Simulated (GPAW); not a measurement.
# Cost against accuracy in the optics of InP

Aim: to see which settings the spectrum of InP depends on, and what each costs. The cell comes from an older database entry, whose edges can differ from later determinations, mostly by under a per cent.

Main program and level: GPAW 26.7.0; DFT, PBE, plane-wave PAW (GPAW data sets), scalar-relativistic, RPA, optical limit.

The database entry behind the starting cell differs from later determinations by our own check (0.1 to 0.3 % short, probably kX units), so it need not match the best structure at ambient conditions.

## 1. Set-up

Symmetry: F-43m, No. 216, cubic system. The conventional cell has a = 5.861 Å, b = 5.861 Å, c = 5.861 Å, α = 90.00°, β = 90.00°, γ = 90.00°. In has 4 P at 2.54 Å nearest. P has 4 In at 2.54 Å nearest. Farther neighbours are not listed.

As a file:

```cif
data_structure
_symmetry_space_group_name_H-M 'P 1'
_symmetry_Int_Tables_number 1
_cell_length_a 4.1444
_cell_length_b 4.1444
_cell_length_c 4.1444
_cell_angle_alpha 60.000
_cell_angle_beta 60.000
_cell_angle_gamma 60.000
_cell_volume 50.33
loop_
_atom_site_label
_atom_site_type_symbol
_atom_site_fract_x
_atom_site_fract_y
_atom_site_fract_z
_atom_site_occupancy
In1 In 0.00000 0.00000 0.00000 1
P2 P 0.75000 0.75000 0.75000 1
```

## 2. Bands for the response

The response needs many more empty bands than the density does.

This step: DFT, PBE, plane-wave PAW (GPAW data sets), scalar-relativistic, bands at fixed density (GPAW 26.7.0).

Contents of nscf.py:

```python
from ase.dft.bandgap import bandgap
from gpaw import GPAW, FermiDirac

calc = GPAW('gs.gpw').fixed_density(kpts={'size': (12, 12, 12), 'gamma': True}, nbands=44, convergence={'bands': 38},
                                    occupations=FermiDirac(0.001), txt='nscf.txt')
print('gap (eV)', bandgap(calc, output=None)[0])
print('direct gap (eV)', bandgap(calc, direct=True, output=None)[0])
print('top band over the Fermi level (eV)', min(calc.get_eigenvalues(kpt=k)[37] for k in range(len(calc.get_ibz_k_points()))) - calc.get_fermi_level())
calc.write('full.gpw', mode='all')
```

Command:

```
$ OMP_NUM_THREADS=1 python nscf.py
```

Numbers of over 12 decimals in the logs are rounded to 6 here.

The program printed:

```text
Diagonalizing LCAO Hamiltonian
Converting LCAO to pw mode
convergence criteria:
- Maximum integral of absolute [eigenst]ate change: 4e-08 eV^2 / valence electron
maximum number of iterations: 150

SCF iterations
|iter     |      energy | eigst |  dens |
|iter:   1||             | +3.73 |       |
|iter:   2||             | +2.25 |       |
|iter:   3||             | +1.28 |       |
[...]
|iter:  13||             | -6.70 |       |
|iter:  14||             | -7.27 |       |
|iter:  15||             | -7.77c|       |
SCF steps: 15
  __  _  _
 | _ |_)|_||  |
 |__||  | ||/\| - 26.7.0

Versions:
  Python: 3.12.14
  ASE:    3.29.0
  Numpy:  2.5.5
  Scipy:  1.18.1
  Libxc:  7.0.0

Input parameters:
  mode=PW(ecut=550.0),
  convergence={'bands': 38},
  gpts=array([24, 24, 24]),
  kpts=MonkhorstPack(size=(12, 12, 12), gamma=True),
  maxiter=150,
  nbands=44,
  occupations=Occupations(name='fermi-dirac', width=0.001, fixmagmom=False),
  parallel={},
  xc=XC(name='PBE')

--- standard output ---
gap (eV) 0.710206
direct gap (eV) 0.710206
top band over the Fermi level (eV) 31.822789
```

It took 2.1 min on 1 thread of Arm Neoverse V1, shared host; peak memory 0.25 GiB.

Numbers from this step:

- gap on the k-mesh: 0.7102 eV
- direct gap on the mesh: 0.7102 eV

## 3. Dielectric function, RPA

Transitions between filled and empty bands, summed over the zone, give the optical response, so mesh, band count and broadening shape it.

The induced potential is part of this response.

This step: DFT, PBE, plane-wave PAW (GPAW data sets), scalar-relativistic, RPA, optical limit (GPAW 26.7.0).

Contents of df.py:

```python
from gpaw.response.df import DielectricFunction

df = DielectricFunction('full.gpw', frequencies={'type': 'nonlinear', 'domega0': 0.03, 'omega2': 8},
                        ecut=70,
                        eta=0.12,
                        nbands=38,
                        txt='df.txt')
for direction in ['x']:
    df.get_dielectric_function(xc='RPA', direction=direction, filename=f'df_{direction}.csv')
```

Command:

```
$ OMP_NUM_THREADS=1 python df.py
```

The program printed:

```text
Using integrator: PointIntegrator
NonLinearFrequencyDescriptor(from 0.000 to 49.845 eV, 465 points)
Nonperiodic BCs:  [False False False]
Using integrator: PointIntegrator
NonLinearFrequencyDescriptor(from 0.000 to 49.845 eV, 465 points)
Nonperiodic BCs:  [False False False]

Calculating chi0 body with:
    Ground state adapter containing:
    Number of spins: 1
    Number of kpoints: 1728
    Number of irreducible kpoints: 72
    Number of completely occupied states: 9
    Number of partially occupied states: 9

    Linear response parametrization:
    q_c: [0.0, 0.0, 0.0]
[...]
Calculating chi0 optical extensions with:
    Ground state adapter containing:
    Number of spins: 1
    Number of kpoints: 1728
    Number of irreducible kpoints: 72
    Number of completely occupied states: 9
    Number of partially occupied states: 9

    Linear response parametrization:
    Number of frequency points: 465
    Planewave cutoff: 70.0
    Number of bands: 38
    Number of planewaves: 59
    Broadening (eta): 0.12
Integrating chi0 head and wings.

Symmetries of q_c:
    Direct symmetries (Uq -> q): 24
    Indirect symmetries (TUq -> q): 24
In total 48 allowed symmetries.

72 groups of equivalent kpoints. 95.833333% reduction.

Integral kind: spectral function wings
```

It took 17 s on 1 thread; peak memory 0.3 GiB.

This step gave:

| Property | Result |
| --- | --- |
| electronic dielectric constant ε∞, mean over x, y and z (by symmetry where fewer were run) | 11.00 |

The Im ε, E ∥ x has structure finer than the step of the table below, so its rows give means over 0.5 eV, whole bins alone (the curve runs from 0 to 14.0 eV). Peaks (eV: height): 0.72: 3.41, 2.47: 10.1, 3.10: 11.1, 4.29: 16.9.

Sum at mesh points, not converged in k; values under the direct gap are tails of Lorentzian lines. The Im ε, E ∥ x by photon energy; means over each step:

photon energy (eV), Im ε, E ∥ x and a bar:
```
      0.5        1.4 ##
      1.0        1.3 ##
      1.5        2.6 ####
      2.0        3.9 #######
      2.5        8.0 ################
      3.0        9.0 ##################
      3.5        8.2 ################
      4.0       12.5 #########################
      4.5       14.9 ##############################
      5.0       11.2 ######################
      5.5        7.4 ##############
      6.0        6.9 #############
      6.5        5.9 ###########
      7.0        3.8 #######
      7.5        3.0 #####
      8.0        2.6 ####
      8.5        2.3 ####
      9.0        1.7 ###
      9.5        1.4 ##
     10.0        1.4 ##
     10.5        1.1 #
     11.0        0.9 #
     11.5        0.7 #
     12.0        0.6 
     12.5        0.5 
     13.0        0.6 
     13.5        0.5
```

## 4. Scissors of 2 eV

The gap is opened by hand; the transitions move up and the static response falls.

Edit df.py of step 3 so:

```diff
@@ -6,2 +6,3 @@
                         nbands=38,
+                        eshift=2,
                         txt='df.txt')
```

Command:

```
$ OMP_NUM_THREADS=1 python df.py
```

The program printed:

```text
Using integrator: PointIntegrator
NonLinearFrequencyDescriptor(from 0.000 to 49.845 eV, 465 points)
Nonperiodic BCs:  [False False False]
Using integrator: PointIntegrator
NonLinearFrequencyDescriptor(from 0.000 to 49.845 eV, 465 points)
Nonperiodic BCs:  [False False False]

Calculating chi0 body with:
    Ground state adapter containing:
    Number of spins: 1
    Number of kpoints: 1728
    Number of irreducible kpoints: 72
    Number of completely occupied states: 9
    Number of partially occupied states: 9

    Linear response parametrization:
    q_c: [0.0, 0.0, 0.0]
[...]
Calculating chi0 optical extensions with:
    Ground state adapter containing:
    Number of spins: 1
    Number of kpoints: 1728
    Number of irreducible kpoints: 72
    Number of completely occupied states: 9
    Number of partially occupied states: 9

    Linear response parametrization:
    Number of frequency points: 465
    Planewave cutoff: 70.0
    Number of bands: 38
    Number of planewaves: 59
    Broadening (eta): 0.12
Integrating chi0 head and wings.

Symmetries of q_c:
    Direct symmetries (Uq -> q): 24
    Indirect symmetries (TUq -> q): 24
In total 48 allowed symmetries.

72 groups of equivalent kpoints. 95.833333% reduction.

Integral kind: spectral function wings
```

The job ended after 16 s (1 thread; peak memory 0.3 GiB).

Read-outs, printed or worked out from the files:

| Property | Result |
| --- | --- |
| electronic dielectric constant ε∞, mean over x, y and z (by symmetry where fewer were run) | 7.178 |
| main peak of Im epsilon, first axis | 6.299 eV |

The Im ε has structure finer than the step of the table below, so its rows give means over 0.5 eV, whole bins alone (the curve runs from 0 to 14.0 eV). Peaks (eV: height): base run 0.72: 3.41, 2.47: 10.1, 3.10: 11.1, 4.29: 16.9; scissors of 2 eV 2.70: 3.45, 4.47: 10.1, 5.12: 11.2, 6.28: 16.9.

The runs together. Table of Im ε by photon energy; means over each step:

```csv
photon energy (eV),base run,scissors of 2 eV
0.5,1.38,0.0270
1.0,1.32,0.0596
1.5,2.56,0.109
2.0,3.91,0.229
2.5,8.02,1.49
3.0,9.01,1.41
3.5,8.19,2.63
4.0,12.5,3.99
4.5,14.9,8.10
5.0,11.2,9.09
5.5,7.38,8.31
6.0,6.91,12.6
6.5,5.91,15.0
7.0,3.83,11.4
7.5,3.01,7.49
8.0,2.60,7.04
8.5,2.30,6.06
9.0,1.70,3.93
9.5,1.45,3.11
10.0,1.44,2.68
10.5,1.08,2.39
11.0,0.852,1.77
11.5,0.736,1.50
12.0,0.593,1.50
12.5,0.524,1.12
13.0,0.561,0.889
13.5,0.467,0.770
```

ε∞ goes from 11.0 to 7.18, at about the same cost with the bands' step included (this step alone took 16 s, against 17 s).

## 5. Scissors of 3 eV

Edit df.py of step 4 so:

```diff
@@ -6,3 +6,3 @@
                         nbands=38,
-                        eshift=2,
+                        eshift=3,
                         txt='df.txt')
```

Command:

```
$ OMP_NUM_THREADS=1 python df.py
```

The program printed:

```text
Using integrator: PointIntegrator
NonLinearFrequencyDescriptor(from 0.000 to 49.845 eV, 465 points)
Nonperiodic BCs:  [False False False]
Using integrator: PointIntegrator
NonLinearFrequencyDescriptor(from 0.000 to 49.845 eV, 465 points)
Nonperiodic BCs:  [False False False]

Calculating chi0 body with:
    Ground state adapter containing:
    Number of spins: 1
    Number of kpoints: 1728
    Number of irreducible kpoints: 72
    Number of completely occupied states: 9
    Number of partially occupied states: 9

    Linear response parametrization:
    q_c: [0.0, 0.0, 0.0]
[...]
Calculating chi0 optical extensions with:
    Ground state adapter containing:
    Number of spins: 1
    Number of kpoints: 1728
    Number of irreducible kpoints: 72
    Number of completely occupied states: 9
    Number of partially occupied states: 9

    Linear response parametrization:
    Number of frequency points: 465
    Planewave cutoff: 70.0
    Number of bands: 38
    Number of planewaves: 59
    Broadening (eta): 0.12
Integrating chi0 head and wings.

Symmetries of q_c:
    Direct symmetries (Uq -> q): 24
    Indirect symmetries (TUq -> q): 24
In total 48 allowed symmetries.

72 groups of equivalent kpoints. 95.833333% reduction.

Integral kind: spectral function wings
```

It took 16 s on 1 thread; peak memory 0.3 GiB.

This step gave:

```
electronic dielectric constant ε∞, mean over x, y and z (by symmetry where fewer were run) : 6.296
main peak of Im epsilon, first axis                                                        : 7.303 eV
```

The Im ε has structure finer than the step of the table below, so its rows give means over 0.5 eV, whole bins alone (the curve runs from 0 to 14.0 eV). Peaks (eV: height): base run 0.72: 3.41, 2.47: 10.1, 3.10: 11.1, 4.29: 16.9; scissors of 3 eV 3.72: 3.45, 5.47: 10.1, 6.12: 11.2, 7.32: 16.9.

The runs together. Im ε against photon energy; means over each step:

| photon energy (eV) | base run | scissors of 3 eV |
| --- | --- | --- |
| 0.5 | 1.38 | 0.0148 |
| 1.0 | 1.32 | 0.0311 |
| 1.5 | 2.56 | 0.0511 |
| 2.0 | 3.91 | 0.0788 |
| 2.5 | 8.02 | 0.125 |
| 3.0 | 9.01 | 0.242 |
| 3.5 | 8.19 | 1.50 |
| 4.0 | 12.5 | 1.43 |
| 4.5 | 14.9 | 2.64 |
| 5.0 | 11.2 | 4.00 |
| 5.5 | 7.38 | 8.11 |
| 6.0 | 6.91 | 9.12 |
| 6.5 | 5.91 | 8.34 |
| 7.0 | 3.83 | 12.7 |
| 7.5 | 3.01 | 15.0 |
| 8.0 | 2.60 | 11.5 |
| 8.5 | 2.30 | 7.52 |
| 9.0 | 1.70 | 7.09 |
| 9.5 | 1.45 | 6.11 |
| 10.0 | 1.44 | 3.97 |
| 10.5 | 1.08 | 3.14 |
| 11.0 | 0.852 | 2.72 |
| 11.5 | 0.736 | 2.41 |
| 12.0 | 0.593 | 1.79 |
| 12.5 | 0.524 | 1.52 |
| 13.0 | 0.561 | 1.52 |
| 13.5 | 0.467 | 1.14 |

ε∞ goes from 11.0 to 6.30, at about the same cost with the bands' step included (this step alone took 16 s, against 17 s).

## 6. ALDA kernel

ALDA on top of RPA lets exchange and correlation respond too.

This step: DFT, PBE, plane-wave PAW (GPAW data sets), scalar-relativistic, linear-response TDDFT with the ALDA kernel, optical limit (GPAW 26.7.0).

Contents of df.py:

```python
from gpaw.response.df import DielectricFunction

df = DielectricFunction('full.gpw', frequencies={'type': 'nonlinear', 'domega0': 0.03, 'omega2': 8},
                        ecut=70,
                        eta=0.12,
                        nbands=38,
                        txt='df.txt')
for direction in ['x']:
    df.get_dielectric_function(xc='ALDA', direction=direction, filename=f'df_{direction}.csv')
```

Command:

```
$ OMP_NUM_THREADS=1 python df.py
```

The program printed:

```text
Using integrator: PointIntegrator
NonLinearFrequencyDescriptor(from 0.000 to 49.845 eV, 465 points)
Nonperiodic BCs:  [False False False]
Using integrator: PointIntegrator
NonLinearFrequencyDescriptor(from 0.000 to 49.845 eV, 465 points)
Nonperiodic BCs:  [False False False]

Calculating chi0 body with:
    Ground state adapter containing:
    Number of spins: 1
    Number of kpoints: 1728
    Number of irreducible kpoints: 72
    Number of completely occupied states: 9
    Number of partially occupied states: 9

    Linear response parametrization:
    q_c: [0.0, 0.0, 0.0]
[...]
Calculating chi0 optical extensions with:
    Ground state adapter containing:
    Number of spins: 1
    Number of kpoints: 1728
    Number of irreducible kpoints: 72
    Number of completely occupied states: 9
    Number of partially occupied states: 9

    Linear response parametrization:
    Number of frequency points: 465
    Planewave cutoff: 70.0
    Number of bands: 38
    Number of planewaves: 59
    Broadening (eta): 0.12
Integrating chi0 head and wings.

Symmetries of q_c:
    Direct symmetries (Uq -> q): 24
    Indirect symmetries (TUq -> q): 24
In total 48 allowed symmetries.

72 groups of equivalent kpoints. 95.833333% reduction.

Integral kind: spectral function wings
```

The job ended after 18 s (1 thread; peak memory 0.77 GiB).

Numbers from this step:

- electronic dielectric constant ε∞, mean over x, y and z (by symmetry where fewer were run): 11.54

The Im ε has structure finer than the step of the table below, so its rows give means over 0.5 eV, whole bins alone (the curve runs from 0 to 14.0 eV). Peaks (eV: height): base run 0.72: 3.41, 2.47: 10.1, 3.10: 11.1, 4.29: 16.9; ALDA kernel 0.72: 3.49, 2.47: 11.0, 3.10: 12.2, 4.29: 18.4.

The runs together. The Im ε by photon energy; means over each step:

```csv
photon energy (eV),base run,ALDA kernel
0.5,1.38,1.42
1.0,1.32,1.37
1.5,2.56,2.72
2.0,3.91,4.26
2.5,8.02,8.78
3.0,9.01,9.90
3.5,8.19,9.03
4.0,12.5,13.9
4.5,14.9,15.7
5.0,11.2,11.0
5.5,7.38,7.45
6.0,6.91,7.05
6.5,5.91,5.68
7.0,3.83,3.71
7.5,3.01,2.92
8.0,2.60,2.53
8.5,2.30,2.25
9.0,1.70,1.66
9.5,1.45,1.47
10.0,1.44,1.43
10.5,1.08,1.04
11.0,0.852,0.827
11.5,0.736,0.702
12.0,0.593,0.573
12.5,0.524,0.516
13.0,0.561,0.553
13.5,0.467,0.442
```

ε∞ goes from 11.0 to 11.5, at about the same cost with the bands' step included (this step alone took 18 s, against 17 s).

## 7. ALDA kernel with scissors of 0.5 eV

Edit df.py of step 6 so:

```diff
@@ -6,2 +6,3 @@
                         nbands=38,
+                        eshift=0.5,
                         txt='df.txt')
```

Command:

```
$ OMP_NUM_THREADS=1 python df.py
```

The program printed:

```text
Using integrator: PointIntegrator
NonLinearFrequencyDescriptor(from 0.000 to 49.845 eV, 465 points)
Nonperiodic BCs:  [False False False]
Using integrator: PointIntegrator
NonLinearFrequencyDescriptor(from 0.000 to 49.845 eV, 465 points)
Nonperiodic BCs:  [False False False]

Calculating chi0 body with:
    Ground state adapter containing:
    Number of spins: 1
    Number of kpoints: 1728
    Number of irreducible kpoints: 72
    Number of completely occupied states: 9
    Number of partially occupied states: 9

    Linear response parametrization:
    q_c: [0.0, 0.0, 0.0]
[...]
Calculating chi0 optical extensions with:
    Ground state adapter containing:
    Number of spins: 1
    Number of kpoints: 1728
    Number of irreducible kpoints: 72
    Number of completely occupied states: 9
    Number of partially occupied states: 9

    Linear response parametrization:
    Number of frequency points: 465
    Planewave cutoff: 70.0
    Number of bands: 38
    Number of planewaves: 59
    Broadening (eta): 0.12
Integrating chi0 head and wings.

Symmetries of q_c:
    Direct symmetries (Uq -> q): 24
    Indirect symmetries (TUq -> q): 24
In total 48 allowed symmetries.

72 groups of equivalent kpoints. 95.833333% reduction.

Integral kind: spectral function wings
```

Elapsed: 18 s, on 1 thread; peak memory 0.77 GiB.

Numbers from this step:

- electronic dielectric constant ε∞, mean over x, y and z (by symmetry where fewer were run): 9.935

(Continued in part 2 of 2.)

[Machine, clock and banner lines and Python warnings are left out of the logs.]

[Logs are printed without paths, hosts, clocks, repeated set-up lines and the standing remarks that a program may print on its own settings, such as how far it seeks lower states.]

[Hosts, paths, dates, database ids (printed as entryN), source tags and the programs' standing remarks are cut or masked in the printed files.]
